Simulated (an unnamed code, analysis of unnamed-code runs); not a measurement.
# The substitutional impurity N_C in C (Fd-3m) at charge 0, part 2 of 2

How does the lattice of C (Fd-3m) respond to N_C at charge 0, and which states lie at the filling edge? The model is a cell of 128 host atoms with 1 C taken out and 1 N put in.

unnamed code; plane-wave PAW DFT, LDA; relaxation and single points of a defect supercell.

So far: The starting structure; Geometry, LDA.

## (3) Levels and charges at this geometry

Level of this step: plane-wave PAW DFT, LDA; single point of a neutral defect supercell on the structure relaxed with LDA (unnamed code).

Defect states can disperse in a cell of this size, so the energy is taken again at a 2×2×2 shifted mesh, on the relaxed structure. This run also reports how far each state near the gap is spread, and the spin density at the nuclei.

The sampling is now a 2×2×2 shifted mesh.

Contents of q0_M1.point/input.yaml:

```yaml
crystal:
  checkpoint: "../q0_M1.relax_smeared.run"
  host: checkpoint
basis:
  ecutwfc: 420
  xc_grid: 2
hamiltonian:
  xc: lda
kpoints:
  mp_grid: { grid: [2, 2, 2], shift: [0.5, 0.5, 0.5] }
magnetization:
  spin_polarized: true
  initial_magnetization: 1
  spin_locking: { lock_magnetization: hard }
scf:
  occupations: { method: fermi_dirac, width: 0.01 }
  max_iter: 100
output:
  forces: true
  eigenvalues: true
  charged_corrections:
    epsilon: 5.87
    static_epsilon: 5.87
    defect_position: [0.5, 0.5, 0.5]
  eigenstates: { localisation: true }
  populations: true
  efg: {}
  band_densities: [{ bands: [v1, v1] }, { bands: [c1, c1] }]
  write_density: true
  write_potential: true
  volumetric_format: npy
checkpoint:
  write: "../q0_M1.point.run"
  compress: false
  write_wavefunctions: false
  write_every: 100000
```

Command:

```
$ dft run input.yaml --threads 4 --pin off --max-ram 7536MiB --backend cpu --events-out ev --progress --plain --runs-dir out
```

Numbers of over 12 decimals in the logs are rounded to 6 here.

What it wrote:

```text
[...]
Warning: the atoms were moved onto the symmetric positions of the space group found under crystal.symmetry.tolerance 1.0e-5 (fractional; [...]
Warning: at least one further symmetry operation maps every atom of the structure, as the run holds it, onto an atom to within 2.01e-5 (fractional), and is not used: no operation is sought that the atoms, as the run holds them, miss by more than 2.00e-5, [...]
Warning: 2 further operations each map every atom onto an atom to within the bar at which the run's group was sought, crystal.symmetry.tolerance = 1.0e-5 (fractional) or twice it, and were not used: together with those that the run uses (2 unitary) they do [...]
Warning: crystal.symmetry: narrowed to the stabiliser of the k-point mesh — unitary ops 2 → 1; [...]
crystal.checkpoint: the structure is that of <dir>, a `relax` run, at its step 8: its result, under lda at a charge of 0 e; 128 atoms read, 1 with a starting moment; this run starts in the magnetic order that was found there; [...]
[...]
Crystal: 128 atoms, lattice volume = 704.827 Å³
Basis set: ecut = 420 eV, 13803 PW (Γ), exchange–correlation on 144×144×144 points (8 copies of the dense FFT grid, shifted against one another)
Bands: 385, of which v1, the nominal top of the filled ones, is band 257 counted from 1 (256 counted from 0)
Symmetry: 1 space group operations
k-points: 4 of 8 (time reversal used)
[...]
Starting moments: Σ|m| = 1 μB on 1 of 128 sites
[...]
SCF iter   1: F=—  HF=-31273.639720 eV  |F-HF|=—  |Δ(HF+E_count)|=         —  Δρ=7.54e-2 (↑7.50e-2 ↓7.54e-2)  dr2=1.17e2  dr2_m=2.16e-1  M=1.000 μB ∫|m|=1.055 μB  β_m=0.30  ethr=3.10e-3  ⟨swp⟩=6.0  Hψ=13124  notcnv=0  defer=255
[...]
SCF iter  10: F=-31230.225849 eV  HF=-31230.225849 eV  |F-HF|=5.46e-10  |Δ(HF+E_count)|=   1.12e-9  Δρ=3.21e-7 (↑2.61e-7 ↓3.21e-7)  dr2=1.18e-9  dr2_m=2.02e-10  M=1.000 μB ∫|m|=1.084 μB  ethr=2.79e-12  ⟨swp⟩=6.0  Hψ=12448  notcnv=0
SCF 1 converged in 10 iterations: F = -31230.225849 eV  dr2 = 1.18e-9
[...]
SCF converged after 10 iterations
Stability checked in part: among states of this total moment the steps that led to this state did not find it unstable. No probe was made; neither looks for a lower state of another moment (fixed_total_moment; see scf.lower_state_search)
Magnetization: 1.0000 μB (257.0000 up, 256.0000 down)
Absolute magnetization: 1.0850 μB (∫|ρ↑−ρ↓|, with the PAW one-centre terms)
[...]
Per-site moments (μB) at R_I (Å): [(6.224875183360335e-5, 0.630672), (0.000345302, 0.630672), (2.718300055850359e-5, 0.630070), [... 125 left out ...]
Free energy (F): -31230.225849 eV
[...]
Internal energy: -31230.225849 eV  (E = F + TS)
E sigma→0 (E₀):  -31230.225849 eV
Fermi energy:    16.706021 (↑ 17.236247, ↓ 15.201864) eV
[...]
--- Forces (eV/Å), atoms counted from 1 ---
  atom   1  C     -0.00763624     0.00565248    -0.00768283
  atom   2  C      0.00130362     0.01335292     0.00119103
  [... 50 atoms left out ...]
  atom  53  C      0.02811460     0.01569332    -0.00673988
  atom  54  C     -0.05069523     0.05250742    -0.07683297
  atom  55  C     -0.01836861    -0.02937419    -0.00651643
  [... 22 atoms left out ...]
  atom  78  C     -0.03718248     0.03801336    -0.03919258
  [... 4 atoms left out ...]
  atom  83  C     -0.00779452     0.01533403     0.02806746
  atom  84  C     -0.07530505     0.05266985    -0.04972161
  atom  85  N      0.10462070    -0.10306151     0.10377574
  atom  86  C     -0.05071643     0.07589913    -0.04958041
  atom  87  C     -0.01730923     0.00525902     0.02741343
  [... 29 atoms left out ...]
  atom 117  C      0.02796036     0.00472151    -0.01602579
  [... 11 atoms left out ...]
  max |Σ_I F_I| component: 3.57e-6 eV/Å
--- PAW observables at the nuclei: V_zz in 10²¹ V/m², potentials from the cell's mean, atoms counted from 1 ---
  [... 104 lines on atoms farther from the defect left out ...]
  atom  53  C  V_zz =    +0.382229   η = 0.4496   by run symmetry: allowed
            electrostatic potential = -419.691001 V   contact ρ = 849.711717 e/Å³   contact ρ_s (e/Å³): all electrons +0.012339, valence +0.013002
  atom  54  C  V_zz =    +2.318033   η = 0.0910   by run symmetry: allowed
[...]
atom  55  C  V_zz =    +0.377231   η = 0.4448   by run symmetry: allowed
[...]
atom  78  C  V_zz =    -1.452111   η = 0.0029   by run symmetry: allowed
[...]
atom  83  C  V_zz =    +0.381976   η = 0.4504   by run symmetry: allowed
[...]
atom  84  C  V_zz =    +2.318378   η = 0.0907   by run symmetry: allowed
[...]
atom  85  N  V_zz =   -10.357907   η = 0.0007   by run symmetry: allowed
[...]
atom  86  C  V_zz =    +2.321808   η = 0.0892   by run symmetry: allowed
[...]
atom  87  C  V_zz =    +0.377853   η = 0.4658   by run symmetry: allowed
[...]
atom 117  C  V_zz =    +0.377756   η = 0.4666   by run symmetry: allowed
[...]
--- Band table (eV; the first three rows and the last of 8) ---
[...]
[... further k-points left out ...]
--- Löwdin populations: 128 sites ---
  site symbol       q [e]    m [muB]
     0      C      3.9872     0.0002
     1      C      3.9872     0.0007
  [... 50 atoms left out ...]
    52      C      3.9886     0.0021
    53      C      3.9006    -0.0034
    54      C      3.9886     0.0021
  [... 22 atoms left out ...]
    77      C      4.0672     0.5606
  [... 4 atoms left out ...]
    82      C      3.9886     0.0021
    83      C      3.9006    -0.0034
    84      N      5.0793     0.2115
    85      C      3.9006    -0.0034
    86      C      3.9886     0.0021
  [... 29 atoms left out ...]
   116      C      3.9886     0.0021
  [... 11 atoms left out ...]
  spilling = 0.003334 (of n_electrons = 513.000000)
--- Band densities, each state counted as filled ---
  window                                       electrons  max residual (eV)  cut levels
  bands: [v1, v1]                    1.000000 + 1.000000             4.2e-4           0
  bands: [c1, c1]                    1.000000 + 1.000000             2.3e-4           0
```

Elapsed: 3.6 min, on 4 threads of Arm Neoverse V2, shared host; peak memory 5.4 GiB; 14 min of CPU time.

Under LDA at a 2×2×2 shifted mesh the largest force component on this structure is 0.10 eV/Å, so it isn't at rest in these settings.

States next to the filling edge at the first k-point, on the run's own zero (eigenstates.tsv). The participation number counts the atoms that a state is spread over, of 128; bands count from 0.

| spin | band | energy (eV) | occupation | participation | largest share on | share |
| --- | --- | --- | --- | --- | --- | --- |
| down | 250 | 12.136 | 1.00 | 93.0 | N85 | 0.03 |
| down | 251 | 12.320 | 1.00 | 123.7 | C4 | 0.01 |
| down | 252 | 12.462 | 1.00 | 73.7 | N85 | 0.07 |
| down | 253 | 12.834 | 1.00 | 125.8 | N85 | 0.01 |
| down | 254 | 13.362 | 1.00 | 125.6 | C71 | 0.01 |
| down | 255 | 13.475 | 1.00 | 102.4 | N85 | 0.05 |
| down | 256 | 16.929 | 0.00 | 6.5 | C78 | 0.35 |
| down | 257 | 18.143 | 0.00 | 96.6 | N85 | 0.03 |
| down | 258 | 18.221 | 0.00 | 121.4 | C86 | 0.02 |
| down | 259 | 18.256 | 0.00 | 116.4 | C54 | 0.02 |
| down | 260 | 18.337 | 0.00 | 112.0 | C61 | 0.01 |
| up | 251 | 12.312 | 1.00 | 123.5 | C4 | 0.01 |
| up | 252 | 12.400 | 1.00 | 100.8 | N85 | 0.05 |
| up | 253 | 12.821 | 1.00 | 125.8 | C103 | 0.01 |
| up | 254 | 13.354 | 1.00 | 125.4 | C71 | 0.01 |
| up | 255 | 13.438 | 1.00 | 115.7 | N85 | 0.03 |
| up | 256 | 16.205 | 1.00 | 5.1 | C78 | 0.39 |
| up | 257 | 18.116 | 0.00 | 90.5 | N85 | 0.04 |
| up | 258 | 18.215 | 0.00 | 121.5 | C86 | 0.02 |
| up | 259 | 18.247 | 0.00 | 116.3 | C54 | 0.02 |
| up | 260 | 18.329 | 0.00 | 112.0 | C61 | 0.01 |
| up | 261 | 18.359 | 0.00 | 120.9 | C24 | 0.01 |

Under LDA at the first k-point of a 2×2×2 shifted mesh, the highest filled state is spin up, spread over 5 of 128 atoms, and the lowest empty one, 0.72 eV above it, is spin down, spread over 6 of 128 atoms.

Valence electrons by atom (Löwdin), nearest atoms first, with the excess over far atoms of the same element, which can also hold differences between inequivalent host sites (the log counts sites from 0):

| atom | distance from the centre (Å) | electrons | excess |
| --- | --- | --- | --- |
| N85 | 0.21 | 5.079 | - |
| C54 | 1.52 | 3.901 | -0.087 |
| C86 | 1.52 | 3.901 | -0.087 |
| C84 | 1.53 | 3.901 | -0.087 |
| C78 | 1.77 | 4.067 | 0.080 |
| C55 | 2.47 | 3.989 | 0.001 |
| C87 | 2.47 | 3.989 | 0.001 |
| C53 | 2.48 | 3.989 | 0.001 |

The largest moments in the atoms' spheres: C78 0.26, N85 0.14, C70 0.01, C102 0.01, C72 0.01, C79 -0.01 μB.

Contact couplings A = (2/3) μ0 ge μB gN μN ρs / (2S h), for each element's most abundant magnetic isotope:

| atom | isotope | distance from the centre (Å) | contact spin density (e/Å³) | A (MHz) |
| --- | --- | --- | --- | --- |
| C78 | 13C | 1.77 | 0.816 | 135.9 |
| N85 | 14N | 0.21 | 1.72 | 82.2 |
| C102 | 13C | 3.88 | 0.183 | 30.5 |
| C72 | 13C | 3.88 | 0.183 | 30.5 |
| C70 | 13C | 3.88 | 0.179 | 29.8 |
| C77 | 13C | 2.53 | -0.0840 | -14.0 |
| C79 | 13C | 2.52 | -0.0820 | -13.7 |
| C109 | 13C | 2.53 | -0.0820 | -13.7 |
| C5 | 13C | 4.98 | 0.0748 | 12.5 |
| C65 | 13C | 4.99 | 0.0747 | 12.5 |

Spin density in the ac plane at fractional y = 0.500, through the centre, with atoms of C and N within 0.45 Å of it.

Ten even steps from '_' (0.00 e/Å³) to '@' (0.47 e/Å³), each cell a mean:
```
________________________________________________________
________________________________________________________
________________________________________________________
________________________________________________________
________________________________________________________
________________________________________________________
________________________________________________________
________________________________________________________
________________________________________________________
________________________________________________________
________________________..--::__________________________
________________________..##@@::________________________
__________________________::##==..______________________
____________________________....________________________
________________________________________________________
________________________________________________________
________________________________________________________
________________________________________________________
________________________________________________________
________________________________________________________
________________________________________________________
________________________________________________________
________________________________________________________
________________________________________________________
```
Columns run along a (10.0 Å), rows up along c (10.0 Å). Atoms in or near the plane, at fractional coordinates: C at (0.00, 0.00), C at (0.00, 0.25), C at (0.00, 0.50), C at (0.00, 0.75), C at (0.25, 0.00), C at (0.25, 0.25), C at (0.25, 0.50), C at (0.25, 0.75), C at (0.50, 0.00), C at (0.50, 0.25), N at (0.49, 0.49), C at (0.50, 0.75), C at (0.75, 0.00), C at (0.75, 0.25) and more.

Electrostatic potential energy in the ac plane at fractional y = 0.500, through the centre, with atoms of C and N within 0.45 Å of it. With pseudopotentials it is smooth inside the atoms' cores, unlike the true potential.

Values in eV, 13 rows by 16 columns, each cell a mean:
```
-30   1  13  -2 -29   1  13  -1 -30   1  13  -2 -29   1  13  -1
  4  -4  11  12   4  -3  11  12   4  -3  11  12   4  -4  11  12
-17  -7   1 -21 -17  -7   1 -23 -15  -7   1 -23 -16  -7   2 -23
-43   0  11 -13 -43  -1  11 -15 -43   1  11 -14 -42   0  12 -13
  3   2  12  12   4   3  12  13   3   4  13  12   3   2  13  13
 -5 -12   2 -10  -5  -7   3  -7  -2  -8   3 -11  -5 -12   2 -11
-49   1   9 -24 -49  -1  10 -19 -39   3   9 -28 -47   1   9 -25
 -3   4  13  11  -2   3  13  12   0   6  13  11  -3   4  13  11
  1 -13   4   0   0 -13   4  -1   1  -8   5  -1   0 -13   4   0
-42   1   6 -32 -42   1   6 -33 -43   2   7 -33 -42   1   6 -33
-15   3  13   6 -14   3  13   7 -13   4  13   7 -13   4  13   7
  3 -10   8   8   3  -9   8   8   3 -10   7   8   3 -10   8   8
-30  -1   3 -32 -30  -2   3 -33 -30  -1   3 -32 -30  -2   3 -32
```
Columns run along a (10.0 Å; values clipped at the 3rd and 97th percentile), rows up along c (10.0 Å). Atoms in or near the plane, at fractional coordinates: C at (0.00, 0.00), C at (0.00, 0.25), C at (0.00, 0.50), C at (0.00, 0.75), C at (0.25, 0.00), C at (0.25, 0.25), C at (0.25, 0.50), C at (0.25, 0.75), C at (0.50, 0.00), C at (0.50, 0.25), N at (0.49, 0.49), C at (0.50, 0.75), C at (0.75, 0.00), C at (0.75, 0.25) and more.

Valence density in the ac plane at fractional y = 0.500, through the centre, with atoms of C and N within 0.45 Å of it. It is the smooth field of the valence electrons, not physical close to the nuclei.

Values in e/Å³, 13 rows by 16 columns, each cell a mean:
```
1.6 0.8 0.3 0.8 1.6 0.8 0.3 0.7 1.6 0.8 0.3 0.8 1.6 0.8 0.3 0.7
0.9 1.0 0.5 0.4 0.9 1.0 0.5 0.4 0.9 1.0 0.5 0.4 0.9 1.0 0.5 0.4
1.4 1.1 1.1 1.4 1.4 1.1 1.1 1.4 1.4 1.1 1.1 1.4 1.4 1.1 1.1 1.4
1.7 0.9 0.4 1.0 1.7 0.9 0.4 1.1 1.7 0.8 0.4 1.1 1.7 0.8 0.4 1.1
1.0 1.0 0.3 0.3 0.9 0.9 0.3 0.3 1.0 0.9 0.3 0.3 1.0 1.0 0.3 0.3
1.2 1.2 1.1 1.1 1.1 1.1 0.9 1.4 1.2 1.0 1.0 1.1 1.2 1.2 1.1 1.1
1.8 0.9 0.6 1.3 1.8 0.9 0.5 2.0 3.1 0.9 0.6 1.4 1.7 0.9 0.6 1.4
1.2 0.9 0.3 0.4 1.2 0.9 0.3 0.3 1.2 0.8 0.2 0.4 1.2 0.9 0.2 0.4
1.0 1.2 0.9 0.8 1.0 1.2 0.9 0.8 1.0 1.0 0.9 0.8 1.0 1.2 0.9 0.8
1.7 1.0 0.8 1.5 1.7 1.0 0.8 1.5 1.7 0.9 0.8 1.5 1.7 1.0 0.8 1.5
1.4 0.8 0.2 0.5 1.4 0.8 0.2 0.5 1.4 0.8 0.2 0.5 1.3 0.8 0.2 0.5
0.9 1.1 0.7 0.5 0.9 1.1 0.7 0.5 0.9 1.1 0.7 0.5 0.9 1.1 0.7 0.5
1.6 1.1 1.0 1.6 1.6 1.1 1.0 1.6 1.6 1.1 1.0 1.6 1.6 1.1 1.0 1.6
```
Columns run along a (10.0 Å), rows up along c (10.0 Å). Atoms in or near the plane, at fractional coordinates: C at (0.00, 0.00), C at (0.00, 0.25), C at (0.00, 0.50), C at (0.00, 0.75), C at (0.25, 0.00), C at (0.25, 0.25), C at (0.25, 0.50), C at (0.25, 0.75), C at (0.50, 0.00), C at (0.50, 0.25), N at (0.49, 0.49), C at (0.50, 0.75), C at (0.75, 0.00), C at (0.75, 0.25) and more.

From the caveats of place-levels on the LDA run of this state at a 2×2×2 shifted mesh, each cut to its opening words:

- charge 0 (1 μB): it set out from the moments of a save, which an earlier run chose

## (4) What came out

* charge: 0
* total moment: 1.00 μB, locked in the input
* energy gained in the first finished relaxation of this state as set up: 8.09 eV, from the randomly displaced start
* largest displacement from the ideal sites: 0.24 Å
* neighbours of N85: C 1.46, C 1.46, C 1.46, C 1.98, C 2.35, C 2.35, C 2.35 Å
* move of N85 off its site: 0.21 Å
* highest filled state at the first k-point: spin up, spread over 5 of 128 atoms
* lowest empty state at the first k-point: 0.72 eV above it, spin down, spread over 6 of 128 atoms
* largest contact hyperfine coupling: 136 MHz (13C, C78)

**Reading.** At charge 0 the cell relaxes by 8.09 eV from its start (a figure that depends in part on that start) in its first finished relaxation; after the last one (LDA) atoms stand up to 0.24 Å from the ideal sites; at the first k-point the highest filled state is spread over 5 of 128 atoms and the lowest empty one lies 0.72 eV above it. place-levels (LDA) holds charge 0 at 1 μB, and puts (+1/0) at 2.97 eV above the valence top, with a gap of 4.17 eV. The energy fell by 8.089 eV from the randomly displaced start; against the sites as typed, C78 ends farthest off, by 0.24 Å, once the mean shift is taken out. What this leaves open: LDA makes the gap too small and tends to spread out bound carriers; force components of up to 0.10 eV/Å remain in a run at the final settings.

[Logs are printed without paths, hosts, clocks, repeated set-up lines and the standing remarks that a program may print on its own settings, such as how far it seeks lower states.]

[Hosts, paths, dates, database ids (printed as entryN), source tags and the programs' standing remarks are cut or masked in the printed files.]

[A defect's name tells the site on which it was built; relaxed atoms can leave that site.]

[For some hosts the program warned that the k-mesh of the response run may be too coarse for force constants and the static dielectric constant; such warnings are not shown here.]
